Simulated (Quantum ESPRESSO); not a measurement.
# Band extrema and thermoelectric coefficients of SrZrO3, part 3 of 7

How do electrons and holes move in SrZrO3? Find the band edges, their curvature and the transport coefficients against doping.

Quantum ESPRESSO 7.5; DFT PBEsol, scalar-relativistic, plane waves, GBRV ultrasoft pseudopotentials.

So far, gap on the ground-state mesh (eV): step 2 (a first look on a coarse mesh) 3.23; step 3 (relaxing the structure) 3.26. The relaxed cell has a = 5.740, c = 4.169 Å (conventional setting).

### 4. Ground state

The self-consistent density of the unstrained cell, on which its band runs build.

Contents of scf.in:

```
 &control
    calculation='scf',
    prefix='x',
    outdir='./tmp',
    pseudo_dir='./pseudo',
    tprnfor=.true.,
    tstress=.true.,
 /
 &system
    ibrav=0,
    nat=10,
    ntyp=3,
    ecutwfc=45.0,
    ecutrho=270.0,
    occupations='fixed',
    nbnd=42,
 /
 &electrons
    conv_thr=1.0d-12,
    mixing_beta=0.7,
    electron_maxstep=100,
 /
ATOMIC_SPECIES
 Sr     87.6200  Sr.upf
 Zr     91.2240  Zr.upf
 O      15.9990  O.upf
CELL_PARAMETERS angstrom
     5.740226570    0.000000000    0.000000000
     0.000000000    5.740226570    0.000000000
     0.000000000    0.000000000    4.168854279
ATOMIC_POSITIONS crystal
 Sr     0.000000000   0.500000000   0.000000000
 Sr     0.500000000   0.000000000   0.000000000
 Zr     0.500000000   0.500000000   0.500000000
 Zr     0.000000000   0.000000000   0.500000000
 O      0.500000000   0.500000000   0.000000000
 O      0.000000000   0.000000000   0.000000000
 O      0.808613053   0.691386947   0.500000000
 O      0.191386947   0.308613053   0.500000000
 O      0.308613053   0.808613053   0.500000000
 O      0.691386947   0.191386947   0.500000000
K_POINTS automatic
 4 4 6 0 0 0
```

Command:

```
$ OMP_NUM_THREADS=1 mpirun -n 4 pw.x -nk 4 -in scf.in > scf.out
```

What it wrote:

```text
[banner, memory and clock lines left out]
Program PWSCF v.7.5

     Message from routine setup:
     using ibrav=0 with symmetry is DISCOURAGED, use correct ibrav instead

     G-vector sticks info

     bravais-lattice index     =            0
     lattice parameter (alat)  =      10.8475  a.u.
     unit-cell volume          =     926.9822 (a.u.)^3
     number of atoms/cell      =           10
     number of atomic types    =            3
     number of electrons       =        80.00
     number of Kohn-Sham states=           42
     kinetic-energy cutoff     =      45.0000  Ry
     charge density cutoff     =     270.0000  Ry
     scf convergence threshold =      1.0E-12
     mixing beta               =       0.7000
     number of iterations used =            8  plain     mixing
     Exchange-correlation= SLA  PW   PSX  PSC
                           (   1   4  10   8   0   0   0)

     celldm(1)=  10.847456  celldm(2)=   0.000000  celldm(3)=   0.000000
     celldm(4)=   0.000000  celldm(5)=   0.000000  celldm(6)=   0.000000

     crystal axes: (cart. coord. in units of alat)
               a(1) = (   1.000000   0.000000   0.000000 )
               a(2) = (   0.000000   1.000000   0.000000 )
               a(3) = (   0.000000   0.000000   0.726253 )

     reciprocal axes: (cart. coord. in units 2 pi/alat)
               b(1) = (  1.000000  0.000000  0.000000 )
               b(2) = (  0.000000  1.000000  0.000000 )
               b(3) = (  0.000000  0.000000  1.376931 )

     PseudoPot. # 1 for Sr read from file:
     ./pseudo/Sr.upf
     Pseudo is Ultrasoft + core correction, Zval = 10.0
     Using radial grid of  883 points,  6 beta functions with:
                l(1) =   0
                l(2) =   0
                l(3) =   1
                l(4) =   1
                l(5) =   2
                l(6) =   2
     Q(r) pseudized with  6 coefficients,  rinner =    1.400   1.400   1.400
                                                       1.400   1.400

     PseudoPot. # 2 for Zr read from file:
     ./pseudo/Zr.upf
     Pseudo is Ultrasoft + core correction, Zval = 12.0
     Using radial grid of  887 points,  6 beta functions with:
                l(1) =   0
                l(2) =   0
                l(3) =   1
                l(4) =   1
                l(5) =   2
                l(6) =   2
     Q(r) pseudized with  6 coefficients,  rinner =    1.200   1.200   1.200
                                                       1.200   1.200

     PseudoPot. # 3 for O  read from file:
     ./pseudo/O.upf
     Pseudo is Ultrasoft + core correction, Zval =  6.0
     Using radial grid of  737 points,  5 beta functions with:
                l(1) =   0
                l(2) =   0
                l(3) =   1
                l(4) =   1
                l(5) =   2
     Q(r) pseudized with  8 coefficients,  rinner =    0.900   0.900   0.900
                                                       0.900   0.900

     atomic species   valence    mass     pseudopotential
     Sr               10.00    87.62000     Sr( 1.00)
     Zr               12.00    91.22400     Zr( 1.00)
     O                 6.00    15.99900     O ( 1.00)

     16 Sym. Ops., with inversion, found ( 8 have fractional translation)

   Cartesian axes

     site n.     atom                  positions (alat units)
         1        Sr     tau(   1) = (   0.0000000   0.5000000   0.0000000  )
         2        Sr     tau(   2) = (   0.5000000   0.0000000   0.0000000  )
         3        Zr     tau(   3) = (   0.5000000   0.5000000   0.3631263  )
         4        Zr     tau(   4) = (   0.0000000   0.0000000   0.3631263  )
         5        O      tau(   5) = (   0.5000000   0.5000000   0.0000000  )
         6        O      tau(   6) = (   0.0000000   0.0000000   0.0000000  )
         7        O      tau(   7) = (   0.8086131   0.6913869   0.3631263  )
         8        O      tau(   8) = (   0.1913869   0.3086131   0.3631263  )
         9        O      tau(   9) = (   0.3086131   0.8086131   0.3631263  )
        10        O      tau(  10) = (   0.6913869   0.1913869   0.3631263  )

     number of k points=    24
                       cart. coord. in units 2pi/alat
        k(    1) = (   0.0000000   0.0000000   0.0000000), wk =   0.0208333
        k(    2) = (   0.0000000   0.0000000   0.2294886), wk =   0.0416667
        k(    3) = (   0.0000000   0.0000000   0.4589772), wk =   0.0416667
        k(    4) = (   0.0000000   0.0000000  -0.6884657), wk =   0.0208333
        k(    5) = (   0.0000000   0.2500000   0.0000000), wk =   0.0833333
        k(    6) = (   0.0000000   0.2500000   0.2294886), wk =   0.1666667
        k(    7) = (   0.0000000   0.2500000   0.4589772), wk =   0.1666667
        k(    8) = (   0.0000000   0.2500000  -0.6884657), wk =   0.0833333
        k(    9) = (   0.0000000  -0.5000000   0.0000000), wk =   0.0416667
        k(   10) = (   0.0000000  -0.5000000   0.2294886), wk =   0.0833333
        k(   11) = (   0.0000000  -0.5000000   0.4589772), wk =   0.0833333
        k(   12) = (   0.0000000  -0.5000000  -0.6884657), wk =   0.0416667
        k(   13) = (   0.2500000   0.2500000   0.0000000), wk =   0.0833333
        k(   14) = (   0.2500000   0.2500000   0.2294886), wk =   0.1666667
        k(   15) = (   0.2500000   0.2500000   0.4589772), wk =   0.1666667
        k(   16) = (   0.2500000   0.2500000  -0.6884657), wk =   0.0833333
        k(   17) = (   0.2500000  -0.5000000   0.0000000), wk =   0.0833333
        k(   18) = (   0.2500000  -0.5000000   0.2294886), wk =   0.1666667
        k(   19) = (   0.2500000  -0.5000000   0.4589772), wk =   0.1666667
        k(   20) = (   0.2500000  -0.5000000  -0.6884657), wk =   0.0833333
        k(   21) = (  -0.5000000  -0.5000000   0.0000000), wk =   0.0208333
        k(   22) = (  -0.5000000  -0.5000000   0.2294886), wk =   0.0416667
        k(   23) = (  -0.5000000  -0.5000000   0.4589772), wk =   0.0416667
        k(   24) = (  -0.5000000  -0.5000000  -0.6884657), wk =   0.0208333

     Dense  grid:    69441 G-vectors     FFT dimensions: (  60,  60,  45)

     Smooth grid:    37805 G-vectors     FFT dimensions: (  48,  48,  36)

     Check: negative core charge=   -0.000003

     Initial potential from superposition of free atoms

     starting charge      79.9345, renormalised to      80.0000

     negative rho (up, down):  2.498E-01 0.000E+00
     Starting wfcs are   76 randomized atomic wfcs

     per-process dynamical memory:    81.0 Mb

     Self-consistent Calculation

     iteration #  1     ecut=    45.00 Ry     beta= 0.70
     Davidson diagonalization with overlap
     ethr =  1.00E-02,  avg # of iterations =  2.0

[...]
estimated scf accuracy    <          2.4E-09 Ry

     iteration # 13     ecut=    45.00 Ry     beta= 0.70
     Davidson diagonalization with overlap
     ethr =  3.01E-12,  avg # of iterations =  4.4

     negative rho (up, down):  2.643E-01 0.000E+00

     total energy              =    -533.33876856 Ry
     estimated scf accuracy    <          2.9E-09 Ry

     iteration # 14     ecut=    45.00 Ry     beta= 0.70
     Davidson diagonalization with overlap
     ethr =  3.01E-12,  avg # of iterations =  2.3

     negative rho (up, down):  2.643E-01 0.000E+00

     total energy              =    -533.33876856 Ry
     estimated scf accuracy    <          2.5E-10 Ry

     iteration # 15     ecut=    45.00 Ry     beta= 0.70
     Davidson diagonalization with overlap
     ethr =  3.14E-13,  avg # of iterations =  4.0

     negative rho (up, down):  2.643E-01 0.000E+00

     total energy              =    -533.33876856 Ry
     estimated scf accuracy    <          7.8E-11 Ry

     iteration # 16     ecut=    45.00 Ry     beta= 0.70
     Davidson diagonalization with overlap
     ethr =  1.00E-13,  avg # of iterations =  2.0

     negative rho (up, down):  2.643E-01 0.000E+00

     total energy              =    -533.33876856 Ry
     estimated scf accuracy    <          2.3E-11 Ry

     iteration # 17     ecut=    45.00 Ry     beta= 0.70
     Davidson diagonalization with overlap
     ethr =  1.00E-13,  avg # of iterations =  2.0

     negative rho (up, down):  2.643E-01 0.000E+00

     total energy              =    -533.33876856 Ry
     estimated scf accuracy    <          1.1E-12 Ry

     iteration # 18     ecut=    45.00 Ry     beta= 0.70
     Davidson diagonalization with overlap
     ethr =  1.00E-13,  avg # of iterations =  1.0

     negative rho (up, down):  2.643E-01 0.000E+00

     End of self-consistent calculation

          k = 0.0000 0.0000 0.0000 (  4789 PWs)   bands (ev):

   -37.4743 -37.4651 -23.2526 -23.2285 -15.9661 -15.9661 -15.7257 -15.7075
   -15.6823 -15.6823  -7.1362  -6.9146  -6.7721  -6.7119  -6.2845  -6.2845
    -5.3929  -5.3929  -5.2562  -5.2000  -4.5915  -4.5915   5.2367   5.5411
     5.8541   6.7827   6.7827   7.5383   7.5383   7.6251   7.9241   7.9241
     8.4514   8.4760   8.5175   8.5175   8.5794   8.9938   9.1186   9.1186
    12.5171  12.5171

          k = 0.0000 0.0000 0.2295 (  4757 PWs)   bands (ev):

   -37.4735 -37.4643 -23.2500 -23.2258 -15.9631 -15.9631 -15.7950 -15.7781
   -15.6802 -15.6802  -7.2153  -6.8315  -6.6470  -6.6202  -6.1944  -6.1944
    -5.3925  -5.3925  -5.0966  -5.0304  -4.7274  -4.7274   5.4089   5.5486
     5.8679   6.5045   6.5045   7.2090   7.5484   7.5484   7.6435   8.1721
     8.1721   8.2298   8.2426   8.3606   8.3606   8.7218   9.0784   9.0784
    13.1139  13.1139

          k = 0.0000 0.0000 0.4590 (  4717 PWs)   bands (ev):

   -37.4718 -37.4627 -23.2449 -23.2204 -15.9571 -15.9571 -15.9272 -15.9126
   -15.6761 -15.6761  -7.4760  -7.0348  -6.0915  -6.0778  -5.9391  -5.9391
    -5.3990  -5.3990  -5.0646  -5.0646  -4.9250  -4.6662   5.5636   5.7802
     5.8528   6.0992   6.1902   6.1902   6.2540   7.3851   7.3851   7.4276
     7.8529   7.8529   7.8599   8.9127   8.9241   8.9241   9.0428   9.0428
    13.3627  14.3191

          k = 0.0000 0.0000-0.6885 (  4720 PWs)   bands (ev):

   -37.4710 -37.4619 -23.2424 -23.2176 -15.9903 -15.9769 -15.9540 -15.9540
[...]
13.4487  15.0780

          k = 0.0000 0.2500 0.0000 (  4759 PWs)   bands (ev):

[...]
12.8983  12.9384

          k = 0.0000 0.2500 0.2295 (  4738 PWs)   bands (ev):

[...]
13.3648  13.4003

          k = 0.0000 0.2500 0.4590 (  4717 PWs)   bands (ev):

[...]
13.8457  14.3946

          k = 0.0000 0.2500-0.6885 (  4724 PWs)   bands (ev):

[...]
13.9091  15.1026

          k = 0.0000-0.5000 0.0000 (  4708 PWs)   bands (ev):

[...]
13.7034  13.7034

          k = 0.0000-0.5000 0.2295 (  4726 PWs)   bands (ev):

[...]
14.0047  14.0049

          k = 0.0000-0.5000 0.4590 (  4738 PWs)   bands (ev):

[...]
14.5477  14.5477

          k = 0.0000-0.5000-0.6885 (  4712 PWs)   bands (ev):

[...]
14.6911  14.6911

          k = 0.2500 0.2500 0.0000 (  4722 PWs)   bands (ev):

[...]
12.7574  13.6630

          k = 0.2500 0.2500 0.2295 (  4725 PWs)   bands (ev):

[...]
k = 0.2500 0.2500 0.4590 (  4729 PWs)   bands (ev):

[...]
k = 0.2500 0.2500-0.6885 (  4720 PWs)   bands (ev):

[...]
k = 0.2500-0.5000 0.0000 (  4702 PWs)   bands (ev):

[...]
13.2597  13.2597

          k = 0.2500-0.5000 0.2295 (  4718 PWs)   bands (ev):

[...]
13.7265  13.7265

          k = 0.2500-0.5000 0.4590 (  4728 PWs)   bands (ev):

[...]
14.6328  14.6330

          k = 0.2500-0.5000-0.6885 (  4720 PWs)   bands (ev):

[...]
14.7300  14.7300

          k =-0.5000-0.5000 0.0000 (  4744 PWs)   bands (ev):

[...]
13.0580  13.0580

          k =-0.5000-0.5000 0.2295 (  4716 PWs)   bands (ev):

[...]
13.5885  13.5885

          k =-0.5000-0.5000 0.4590 (  4740 PWs)   bands (ev):

[...]
-5.2489  -5.2489  -4.8879  -4.8879  -4.4764  -4.4764   5.5098   5.5098
     5.5202   5.5202   6.1002   6.1002   6.9988   6.9988   7.4304   7.4304
     7.7830   7.7830   8.0754   8.0754   8.6513   8.6513   8.9477   8.9477
    14.6169  14.6170

          k =-0.5000-0.5000-0.6885 (  4712 PWs)   bands (ev):

   -37.4664 -37.4664 -23.2289 -23.2289 -15.9905 -15.9905 -15.9718 -15.9718
   -15.6649 -15.6649  -6.7648  -6.7648  -6.5535  -6.5535  -6.2961  -6.2961
    -5.2662  -5.2662  -4.8612  -4.8612  -4.3233  -4.3233   5.2404   5.2404
     5.4363   5.4363   5.5185   5.5185   6.8679   6.8679   7.4077   7.4077
     7.9845   7.9845   8.1301   8.1301   8.6109   8.6109   9.0456   9.0456
    14.7423  14.7423

     highest occupied, lowest unoccupied level (ev):     9.2583   12.5171

!    total energy              =    -533.33876856 Ry
     estimated scf accuracy    <          1.0E-13 Ry

     The total energy is the sum of the following terms:
     one-electron contribution =    -108.97693383 Ry
     hartree contribution      =      99.46526757 Ry
     xc contribution           =    -115.46809413 Ry
     ewald contribution        =    -408.35900817 Ry

     convergence has been achieved in  18 iterations

     negative rho (up, down):  2.643E-01 0.000E+00

     Forces acting on atoms (cartesian axes, Ry/au):

     atom    1 type  1   force =     0.00000000    0.00000000    0.00000000
     atom    2 type  1   force =     0.00000000    0.00000000    0.00000000
     atom    3 type  2   force =     0.00000000    0.00000000    0.00000000
     atom    4 type  2   force =     0.00000000    0.00000000    0.00000000
     atom    5 type  3   force =     0.00000000    0.00000000    0.00000000
     atom    6 type  3   force =     0.00000000    0.00000000    0.00000000
     atom    7 type  3   force =    -0.00000636    0.00000636    0.00000000
     atom    8 type  3   force =     0.00000636   -0.00000636    0.00000000
     atom    9 type  3   force =    -0.00000636   -0.00000636   -0.00000000
     atom   10 type  3   force =     0.00000636    0.00000636    0.00000000

     Total force =     0.000018     Total SCF correction =     0.000000

     Computing stress (Cartesian axis) and pressure

     negative rho (up, down):  2.643E-01 0.000E+00
          total   stress  (Ry/bohr**3)                   (kbar)     P=        0.13
   0.00000076   0.00000000   0.00000000            0.11        0.00        0.00
   0.00000000   0.00000076   0.00000000            0.00        0.11        0.00
   0.00000000   0.00000000   0.00000112            0.00        0.00        0.17

     XML data file, charge density, pseudopotentials, collected wavefunctions
```

The job ended after 60 s (4 MPI ranks of Arm Neoverse V1, shared host; peak memory 0.19 GiB).

This step gave:

* pressure: 0.013 GPa

At this level the gap is 3.26 eV on the k-mesh of the self-consistent run, which can miss the band edges.

(Part 3 of 7 ends here.)

[Launcher and loader lines and one remark on files are left out of these logs.]

[Logs are printed without paths, hosts, clocks, repeated set-up lines and the standing remarks that a program may print on its own settings, such as how far it seeks lower states.]

[Hosts, paths, dates, database ids (printed as entryN), source tags and the programs' standing remarks are cut or masked in the printed files.]
